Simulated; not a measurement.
In doubt: masses and optical values from hybrid runs of this build are listed as unsure (in some of the runs), which bears on the screening that GW takes from such a start.

Consider PbI2 (P-3m1).

```xyz
3
Lattice="4.5550 0.0000 0.0000 -2.2775 3.9447 0.0000 0.0000 0.0000 6.9770" Properties=species:S:1:pos:R:3 pbc="T T T"
Pb    0.0000    0.0000    0.0000
I     0.0000    2.6298    1.8489
I     2.2775    1.3149    5.1281
```

The cell and positions come from the Crystallography Open Database and are kept as given unless a step says otherwise. Spin-orbit coupling is left out unless a run names it. PAW set soft_2, made with PBE.

Gaps computed with an electronic-structure code without a self-energy: HSE06 2.92 eV, PBE0 3.56 eV and LDA 2.04 eV.

Q: What gap should G0W0 on HSE06 give (6×6×2 mesh, 374 empty bands, screening to 120 eV, default PAW files)?

About 3.46 eV: on its mesh the run moves the gap from 2.92 eV by +0.54 eV. Among the scalar-relativistic levels given, PBE0 is nearest (+0.10 eV). Bands and cutoff are finite, so the gap is not at the basis limit. The miss can reach some tenths of an eV and take either sign; the mesh is an error of its own. The 6×6×2 mesh is coarse for this cell (its supercell is 14 Å along the shortest edge). The RPA ε∞ on it, from the HSE06 start, is 4.00 and 5.12; such meshes misread the long-range screening, most where the gap is narrow. Where an edge is built on 6p states of lead, bismuth or thallium, scalar-relativistic gaps usually stand too wide, by a few tenths to over one eV. The many-body steps are scalar-relativistic: spin-orbit coupling is not in them.

Measured cost of this study's runs, whether or not they are used above (PbI2, 3 atoms, cutoff 420 eV), all on 1 × NVIDIA H100 80GB HBM3 (shared by up to 6 runs) with 3 threads of AMD EPYC 7R13 (Zen 3), shared host:

| run | level | k-mesh | empty bands | screening cutoff | frequencies | wall time |
| --- | --- | --- | --- | --- | --- | --- |
| SCF and bands | HSE06 | 6×6×2 | – | – | – | 28 s |
| G0W0 | HSE06 | 6×6×2 | 374 | 120 eV | contour deformation | 60 s |
| SCF and bands | PBE0 | 6×6×2 | – | – | – | 25 s |
| SCF and bands | LDA | 6×6×4 | – | – | – | 4.9 s |

[Paths, hosts, dates, memory and timing lines, banners, echoed tables and standing remarks are left out of the program output.]

[Logs are printed without paths, hosts, clocks, repeated set-up lines and the standing remarks that a program may print on its own settings, such as how far it seeks lower states.]

[Runs of the session that timed out or met a known fault of the program may be left out.]

[Cells called generated may have been cut or substituted from an entry of the Crystallography Open Database or the Materials Project.]

[Hosts, paths, dates, database ids (printed as entryN), source tags and the programs' standing remarks are cut or masked in the printed files.]
